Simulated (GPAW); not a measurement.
# S K ELNES/XANES of Li2S (P6_3/mmc) from DFT, part 3 of 3

Aim: the near-edge shape at the S K edge of Li2S (P6_3/mmc), and what the core hole does to it.

GPAW 26.7.0; X-ray absorption from dipole matrix elements to empty bands, plane-wave PAW LDA.

So far. Step 5 (Spectrum with FCH, S atom 1): The hole costs E(hole) − E(ground) = 2470.34 eV, and the lowest empty level of the hole cell on the spectrum's mesh lies at 4.51 eV, which puts the zero at 2474.85 eV. One term is added: -16.82 eV, since the hole is spin-paired here and a spin-polarised one costs that much less in the free atom (computed apart). The photon energy is then 2458.03 eV.

## 8. Spectrum with FCH, S atom 1

A smaller cell brings the holes closer; here they are 3.9 Å apart.

Changed against the first core-hole run: supercell atoms from 18 to 6; the field's mesh follows (3×3×3 to 5×5×3).

Input file xas.py:

```python
import numpy as np
from ase import Atoms
from ase.parallel import parprint, paropen
from gpaw import GPAW, PW, FermiDirac, Mixer, MixerDif, setup_paths
from gpaw.test import gen
setup_paths.insert(0, '.')
gen('S', name='fch1s', xcname='LDA', corehole=(1, 0, 1), write_xml=True)
from gpaw.mpi import world
world.barrier()

atoms = Atoms('S2Li4',
    cell=[[1.964656, -3.40288401, 0],
     [-1.964656, -3.40288401, 0],
     [0, 0, -7.107135]],
    scaled_positions=[[0.33333333, 0.33333333, 0.25],
     [0.66666667, 0.66666667, 0.75],
     [0.66666667, 0.66666667, 0.407875],
     [0.66666667, 0.66666667, 0.092125],
     [0.33333333, 0.33333333, 0.592125],
     [0.33333333, 0.33333333, 0.907875]],
    pbc=True)
atoms.calc = calc = GPAW(legacy_gpaw=True, mode=PW(500, force_complex_dtype=True), xc='LDA', setups={0: 'fch1s'},
    kpts={'size': (5, 5, 3), 'gamma': True}, occupations=FermiDirac(0.02),
    charge=0, mixer=Mixer(0.1, 5, 50), maxiter=150,
    convergence={'density': 0.0001, 'eigenstates': 1e-6}, txt='scf.txt')
energy = atoms.get_potential_energy() + calc.get_reference_energy()
ef = calc.get_fermi_level()
out = dict(energy=energy, fermi=ef, forces=atoms.get_forces().tolist())
parprint(f'all-electron energy {energy:.4f} eV, Fermi level {ef:.4f} eV')
ev = np.array([[calc.get_eigenvalues(k, s) for k in range(len(calc.get_ibz_k_points()))] for s in range(calc.get_number_of_spins())])
out['homo'], out['lumo'], out['counts'] = ev[ev < ef].max(), ev[ev > ef].min(), sorted(set((ev < ef).sum((0, 2)).tolist()))
out['filled'] = (ev[:, 0] < ef).sum(1).tolist()

from ase.units import Ha
from gpaw.xas import dipole_matrix_elements
nb = int(calc.get_number_of_electrons() / 2) + 60
top, nb = nb, nb + 8 + nb // 12
nscf = calc.fixed_density(kpts={'size': (7, 7, 3), 'gamma': True}, nbands=nb,
    convergence={'bands': top, 'eigenstates': 5e-3}, maxiter=60, txt='nscf.txt')
cell = atoms.cell.array
ops = [cell.T @ U.T @ np.linalg.inv(cell.T) for U in nscf.wfs.kd.symmetry.op_scc]
filled = [8]  # bands filled in the ground state, by spin
E = np.arange(-6, 34, 0.1)
fwhm = np.interp(E, [4, 25], [0.9, 3.5])
Y, X, zero, highest = 0, 0, 1e9, 1e9
for spin in range(nscf.get_number_of_spins()):
    wfs = nscf.wfs
    mine = wfs.bd.get_slice()  # this rank's bands
    A = dipole_matrix_elements(wfs.setups[0])
    eps = np.zeros((wfs.kd.nibzkpts, nb))
    d = np.zeros((3, A.shape[1], wfs.kd.nibzkpts, nb), complex)
    for kpt in wfs.kpt_u:
        if kpt.s == spin and 0 in kpt.P_ani:
            eps[kpt.k, mine] = kpt.eps_n * Ha
            d[:, :, kpt.k, mine] = (kpt.weight * wfs.nspins / 2) ** 0.5 * np.inner(A, kpt.P_ani[0])
    world.sum(eps)
    world.sum(d)
    T = np.einsum('amkn,bmkn->abkn', d, d.conj()).real
    T = sum(np.einsum('ai,ijkn,bj->abkn', R, T, R) for R in ops) / len(ops)
    empty = np.ones_like(eps, bool) & (np.arange(nb) >= filled[spin])
    zero, highest = min(zero, eps[empty].min()), min(highest, eps[:, top - 1].min())
    lines = [(eps, T, empty)] if spin == 0 else lines + [(eps, T, empty)]
for eps, T, empty in lines:
    f = np.einsum('aakn->akn', T).reshape(3, -1)
    x = eps.ravel() - zero
    w = np.interp(x, E, fwhm) / 2.35482
    g = np.exp(-0.5 * ((E[:, None] - x) / w) ** 2) / (w * (2 * np.pi) ** 0.5)
    Y = Y + (f * empty.ravel()) @ g.T
    X = X + (f * ~empty.ravel()) @ g.T
out.update(E=E.round(2).tolist(), xas=Y.tolist(), xes=X.tolist(), zero=zero, valid=highest - zero, nk=len(eps), nb=nb)
for i in range(0, len(E), 10):
    parprint(f'{E[i]:7.2f}', *(f'{v:10.3e}' for v in Y[:, i]))
import json
with paropen('out.json', 'w') as f:
    json.dump(out, f)
```

The run is started by

```sh
$ OMP_NUM_THREADS=1 mpirun -n 4 gpaw python xas.py
```

Numbers of over 12 decimals in the logs are rounded to 6 here.

Log:

```text
Input parameters:
  convergence: {density: 0.0001,
                eigenstates: 1e-06}
  kpts: {gamma: True,
         size: (5, 5, 3)}
  maxiter: 150
  mixer: {backend: pulay,
          beta: 0.1,
          method: separate,
          nmaxold: 5,
          weight: 50}
  mode: {ecut: 500.0,
         force_complex_dtype: True,
         name: pw}
  occupations: {fixmagmom: False,
                name: fermi-dirac,
[...]
*p    :     0.277888
*d    :     0.000000
--------------------------------

Diagonalizing with gridspacing h=0.050

state   all-electron     PAW
-------------------------------
3s:      -1.141348    -1.142157
3p:      -0.722112    -0.722797
*d:                   -0.153507
*f:                   -0.016109
-------------------------------
all-electron energy -20001.9591 eV, Fermi level 3.3134 eV
[...]
32.00  2.229e-06  2.229e-06  2.382e-06
  33.00  2.110e-06  2.110e-06  2.401e-06
[key lines of the parts left out:]
Converged after 15 iterations.
Dipole moment: (0.000000, -0.110510, 1.015468) |e|*Ang
Free energy:    -39.385903
Fermi level: 3.31339
```

Wall time 23 s (4 MPI ranks of Intel Xeon Platinum 8488C (Sapphire Rapids), shared host); peak memory 0.27 GiB.

These settings depart from the first run's and aren't meant as converged.

Against the first run the r.m.s. difference is 24 %. Another feature, at 5.0 eV (2.66), becomes the highest below 16 eV; the one at 3.7 eV (2.74) is now at 3.9 eV (2.29).

```
E (eV)  first run  this run
  -2.0       0.00      0.00
  -0.5       0.00      0.00
   1.0       0.74      0.59
   2.5       1.05      1.44
   4.0       2.70      2.27
   5.5       1.26      2.04
   7.0       0.83      0.86
   8.5       0.71      0.45
  10.0       0.96      0.91
  11.5       0.87      1.06
  13.0       0.95      1.02
  14.5       0.81      0.87
  16.0       0.60      0.62
  17.5       0.64      0.60
  19.0       0.72      0.68
  20.5       0.70      0.71
  22.0       0.73      0.77
  23.5       0.79      0.82
  25.0       0.87      0.87
  26.5       0.92      0.92
  28.0       0.94      0.93
  29.5       0.97      0.92
```

## 9. Supercell without a hole, the energy reference

The cell and mesh change for the next run, so it gets a reference energy of its own.

Input file scf.py:

```python
import numpy as np
from ase import Atoms
from ase.parallel import parprint, paropen
from gpaw import GPAW, PW, FermiDirac, Mixer, MixerDif, setup_paths
from gpaw.test import gen
setup_paths.insert(0, '.')
gen('S', name='nch1s', xcname='LDA', corehole=(1, 0, 0), write_xml=True)
from gpaw.mpi import world
world.barrier()

atoms = Atoms('S6Li12',
    cell=[[0, 6.80576801, 0],
     [-5.89396799, 3.40288401, 0],
     [0, 0, 7.107135]],
    scaled_positions=[[0.33333333, 0.66666667, 0.75],
     [0.66666667, 0, 0.75],
     [0, 0.33333333, 0.75],
     [0.33333333, 0, 0.25],
     [0.66666667, 0.33333333, 0.25],
     [0, 0.66666667, 0.25],
     [0.33333333, 0, 0.592125],
     [0.66666667, 0.33333333, 0.592125],
     [0, 0.66666667, 0.592125],
     [0.33333333, 0, 0.907875],
     [0.66666667, 0.33333333, 0.907875],
     [0, 0.66666667, 0.907875],
     [0.33333333, 0.66666667, 0.407875],
     [0.66666667, 0, 0.407875],
     [0, 0.33333333, 0.407875],
     [0.33333333, 0.66666667, 0.092125],
     [0.66666667, 0, 0.092125],
     [0, 0.33333333, 0.092125]],
    pbc=True)
atoms.calc = calc = GPAW(legacy_gpaw=True, mode=PW(500, force_complex_dtype=True), xc='LDA', setups={0: 'nch1s'},
    kpts={'size': (1, 1, 1), 'gamma': True}, occupations=FermiDirac(0.02),
    charge=0, mixer=Mixer(0.1, 5, 50), maxiter=150,
    convergence={'density': 0.0001, 'eigenstates': 1e-6}, txt='scf.txt')
energy = atoms.get_potential_energy() + calc.get_reference_energy()
ef = calc.get_fermi_level()
out = dict(energy=energy, fermi=ef, forces=atoms.get_forces().tolist())
parprint(f'all-electron energy {energy:.4f} eV, Fermi level {ef:.4f} eV')
ev = np.array([[calc.get_eigenvalues(k, s) for k in range(len(calc.get_ibz_k_points()))] for s in range(calc.get_number_of_spins())])
out['homo'], out['lumo'], out['counts'] = ev[ev < ef].max(), ev[ev > ef].min(), sorted(set((ev < ef).sum((0, 2)).tolist()))
out['filled'] = (ev[:, 0] < ef).sum(1).tolist()
import json
with paropen('out.json', 'w') as f:
    json.dump(out, f)
```

The run is started by

```sh
$ OMP_NUM_THREADS=1 mpirun -n 4 gpaw python scf.py
```

Log:

```text
Input parameters:
  convergence: {density: 0.0001,
                eigenstates: 1e-06}
  kpts: {gamma: True,
         size: (1, 1, 1)}
  maxiter: 150
  mixer: {backend: pulay,
          beta: 0.1,
          method: separate,
          nmaxold: 5,
          weight: 50}
  mode: {ecut: 500.0,
         force_complex_dtype: True,
         name: pw}
  occupations: {fixmagmom: False,
                name: fermi-dirac,
[...]
--------------------------------
3s(2) :    -0.634959     1.191395
*s    :     0.365041
3p(4) :    -0.261139     0.997058
*p    :     0.738861
*d    :     0.000000
--------------------------------

Diagonalizing with gridspacing h=0.050

state   all-electron     PAW
-------------------------------
3s:      -0.634959    -0.635587
3p:      -0.261139    -0.261554
*d:                    0.043150
*f:                    0.074695
-------------------------------
all-electron energy -67415.8756 eV, Fermi level 2.6469 eV
[key lines of the parts left out:]
Converged after 12 iterations.
Dipole moment: (0.000000, 0.000000, 0.000000) |e|*Ang
Free energy:    -73.066434
Fermi level: 2.64694
```

The job ended after 6.1 s (4 MPI ranks; peak memory 0.23 GiB).

The run finished; it serves as a test, and its numbers are not taken as the result.

## 10. Spectrum with FCH, S atom 1

This attempt departs from the first core-hole run: k mesh of the field to 1×1×1.

xas.py: that of step 8 with these lines changed.

```diff
@@ -10,15 +10,27 @@
 
-atoms = Atoms('S2Li4',
-    cell=[[1.964656, -3.40288401, 0],
-     [-1.964656, -3.40288401, 0],
-     [0, 0, -7.107135]],
-    scaled_positions=[[0.33333333, 0.33333333, 0.25],
-     [0.66666667, 0.66666667, 0.75],
-     [0.66666667, 0.66666667, 0.407875],
-     [0.66666667, 0.66666667, 0.092125],
-     [0.33333333, 0.33333333, 0.592125],
-     [0.33333333, 0.33333333, 0.907875]],
+atoms = Atoms('S6Li12',
+    cell=[[0, 6.80576801, 0],
+     [-5.89396799, 3.40288401, 0],
+     [0, 0, 7.107135]],
+    scaled_positions=[[0.33333333, 0.66666667, 0.75],
+     [0.66666667, 0, 0.75],
+     [0, 0.33333333, 0.75],
+     [0.33333333, 0, 0.25],
+     [0.66666667, 0.33333333, 0.25],
+     [0, 0.66666667, 0.25],
+     [0.33333333, 0, 0.592125],
+     [0.66666667, 0.33333333, 0.592125],
+     [0, 0.66666667, 0.592125],
+     [0.33333333, 0, 0.907875],
+     [0.66666667, 0.33333333, 0.907875],
+     [0, 0.66666667, 0.907875],
+     [0.33333333, 0.66666667, 0.407875],
+     [0.66666667, 0, 0.407875],
+     [0, 0.33333333, 0.407875],
+     [0.33333333, 0.66666667, 0.092125],
+     [0.66666667, 0, 0.092125],
+     [0, 0.33333333, 0.092125]],
     pbc=True)
 atoms.calc = calc = GPAW(legacy_gpaw=True, mode=PW(500, force_complex_dtype=True), xc='LDA', setups={0: 'fch1s'},
-    kpts={'size': (5, 5, 3), 'gamma': True}, occupations=FermiDirac(0.02),
+    kpts={'size': (1, 1, 1), 'gamma': True}, occupations=FermiDirac(0.02),
     charge=0, mixer=Mixer(0.1, 5, 50), maxiter=150,
@@ -35,5 +47,5 @@
 from gpaw.xas import dipole_matrix_elements
-nb = int(calc.get_number_of_electrons() / 2) + 60
+nb = int(calc.get_number_of_electrons() / 2) + 172
 top, nb = nb, nb + 8 + nb // 12
-nscf = calc.fixed_density(kpts={'size': (7, 7, 3), 'gamma': True}, nbands=nb,
+nscf = calc.fixed_density(kpts={'size': (3, 3, 2), 'gamma': True}, nbands=nb,
     convergence={'bands': top, 'eigenstates': 5e-3}, maxiter=60, txt='nscf.txt')
@@ -41,3 +53,3 @@
 ops = [cell.T @ U.T @ np.linalg.inv(cell.T) for U in nscf.wfs.kd.symmetry.op_scc]
-filled = [8]  # bands filled in the ground state, by spin
+filled = [24]  # bands filled in the ground state, by spin
 E = np.arange(-6, 34, 0.1)
```

The run is started by

```sh
$ OMP_NUM_THREADS=1 mpirun -n 4 gpaw python xas.py
```

Log:

```text
Input parameters:
  convergence: {density: 0.0001,
                eigenstates: 1e-06}
  kpts: {gamma: True,
         size: (1, 1, 1)}
  maxiter: 150
  mixer: {backend: pulay,
          beta: 0.1,
          method: separate,
          nmaxold: 5,
          weight: 50}
  mode: {ecut: 500.0,
         force_complex_dtype: True,
         name: pw}
  occupations: {fixmagmom: False,
                name: fermi-dirac,
[...]
3s:      -1.141348    -1.142157
3p:      -0.722112    -0.722797
*d:                   -0.153507
*f:                   -0.016109
-------------------------------
all-electron energy -64945.7036 eV, Fermi level 2.9601 eV
  -6.00  1.642e-71  1.642e-71  1.873e-73
  -5.00  1.551e-53  1.551e-53  4.722e-55
  -4.00  1.560e-38  1.560e-38  1.270e-39
  -3.00  1.672e-26  1.672e-26  3.652e-27
[...]
32.00  2.384e-06  2.384e-06  2.574e-06
  33.00  2.289e-06  2.293e-06  2.388e-06
[key lines of the parts left out:]
Converged after 16 iterations.
Dipole moment: (-0.429491, -0.247967, 1.049370) |e|*Ang
Free energy:    -87.924208
Fermi level: 2.96008
```

Run time: 63 s. Hardware: 4 MPI ranks; peak memory 0.36 GiB.

The run finished. A setting was moved off its sound value on purpose, so it serves as a test and not as the result.

The fault put into the input: the field is made at the zone centre alone.

This run also has another mesh (3×3×2 against 4×4×3), so the 9 % r.m.s. difference can't be laid on the changed setting alone. The highest intensity below 16 eV goes from 3.7 eV (2.74) to 3.6 eV (2.64).

```
E (eV)  first run  this run
  -2.0       0.00      0.00
  -0.5       0.00      0.00
   1.0       0.74      0.63
   2.5       1.05      1.09
   4.0       2.70      2.53
   5.5       1.26      1.36
   7.0       0.83      0.71
   8.5       0.71      0.92
  10.0       0.96      0.79
  11.5       0.87      0.93
  13.0       0.95      0.96
  14.5       0.81      0.81
  16.0       0.60      0.57
  17.5       0.64      0.66
  19.0       0.72      0.71
  20.5       0.70      0.72
  22.0       0.73      0.73
  23.5       0.79      0.81
  25.0       0.87      0.85
  26.5       0.92      0.89
  28.0       0.94      0.96
  29.5       0.97      0.98
```

## 11. What the core hole does

Both curves are counted from their own zero, so only the shift of weight within the empty states shows.

```
E (eV)  no hole   FCH
  -2.0     0.00  0.00
  -1.0     0.00  0.00
   0.0     0.04  0.03
   1.0     0.60  0.74
   2.0     0.45  0.89
   3.0     0.64  2.07
   4.0     1.53  2.70
   5.0     2.41  1.56
   6.0     1.86  1.40
   7.0     1.47  0.83
   8.0     1.12  0.69
   9.0     0.83  0.75
  10.0     0.95  0.96
  11.0     1.08  0.94
  12.0     0.94  0.86
  13.0     1.01  0.95
  14.0     1.03  0.89
  15.0     0.95  0.72
  16.0     0.76  0.60
  17.0     0.65  0.61
  18.0     0.66  0.68
  19.0     0.68  0.72
  20.0     0.68  0.71
  21.0     0.67  0.70
  22.0     0.66  0.73
  23.0     0.65  0.77
  24.0     0.67  0.82
  25.0     0.73  0.87
  26.0     0.79  0.91
  27.0     0.83  0.93
  28.0     0.84  0.94
  29.0     0.85  0.96
  30.0     0.87  0.97
```

With each curve scaled to its own mean, the area from −2 to 6 eV with the hole is 8.7 against 6.5, and the centre of weight from −1 to 20 eV moves by -0.8 eV: the hole pulls the absorber's empty states down.

## 12. Results

```
absorber and edge                               : S K, atom 1 of the ground-state input (counted from 1)
surroundings                                    : 2 Li at 2.43 Å and 6 Li at 2.53 Å (8-fold, site symmetry -6m2)
highest intensity below 16 eV                   : 3.7 eV above the zero, height 2.74
photon energy of the zero, with the added terms : 2458.0 eV (raw 2474.8 eV; LDA puts this hole about 9 eV below PBE, itself good to a few eV)
```

The S K edge of atom 1, with 2 Li at 2.43 Å and 6 Li at 2.53 Å (8-fold, site symmetry -6m2), has its highest intensity of the first 16 eV at 3.7 eV above the zero, near 2462 eV in photon energy (LDA puts this hole about 9 eV below PBE, itself good to a few eV), 2.7 times the mean level of the first 20 eV (Gaussian full width 0.9 eV up to 4 eV, rising linearly to 3.5 eV at 25 eV). With each curve scaled to its own mean, the area from −2 to 6 eV with the hole is 8.7 against 6.5, and the centre of weight from −1 to 20 eV moves by -0.8 eV: the hole pulls the absorber's empty states down. The neutral-cell energy lies +0.4 eV from the charged-cell zero, a gap made of the charged-cell error and of where the added electron settles. A cell with holes 3.9 Å apart changes the curve by 24 % r.m.s. (20 % after the best shift). At the S K edge of atom 1 polarisation matters most near 3.1 eV, where the curves differ by 1.0 on this scale. The mesh is coarse (0.29 Å⁻¹ between points), so small maxima may be mesh ripples. Lifetime broadening is put in by hand, and intensities beyond about 20 eV depend on it and on the partial waves; weight that the partial waves miss at high energy is lost. The structure is a computed Materials Project entry and may be a hypothetical form.

[Banner, clock and machine lines of the logs are left out without a mark of their own.]

[Logs are printed without paths, hosts, clocks, repeated set-up lines and the standing remarks that a program may print on its own settings, such as how far it seeks lower states.]

[Hosts, paths, dates, database ids (printed as entryN), source tags and the programs' standing remarks are cut or masked in the printed files.]

[Lists of maxima count a maximum above −3 eV only where it reaches 4 % of the highest in the window and stands out from its surroundings by 2 % of it (1.5 % where it reaches 55 %); shoulders and weaker maxima are passed over, and of the rest the first, up to two pre-edge ones and the few strongest are named.]
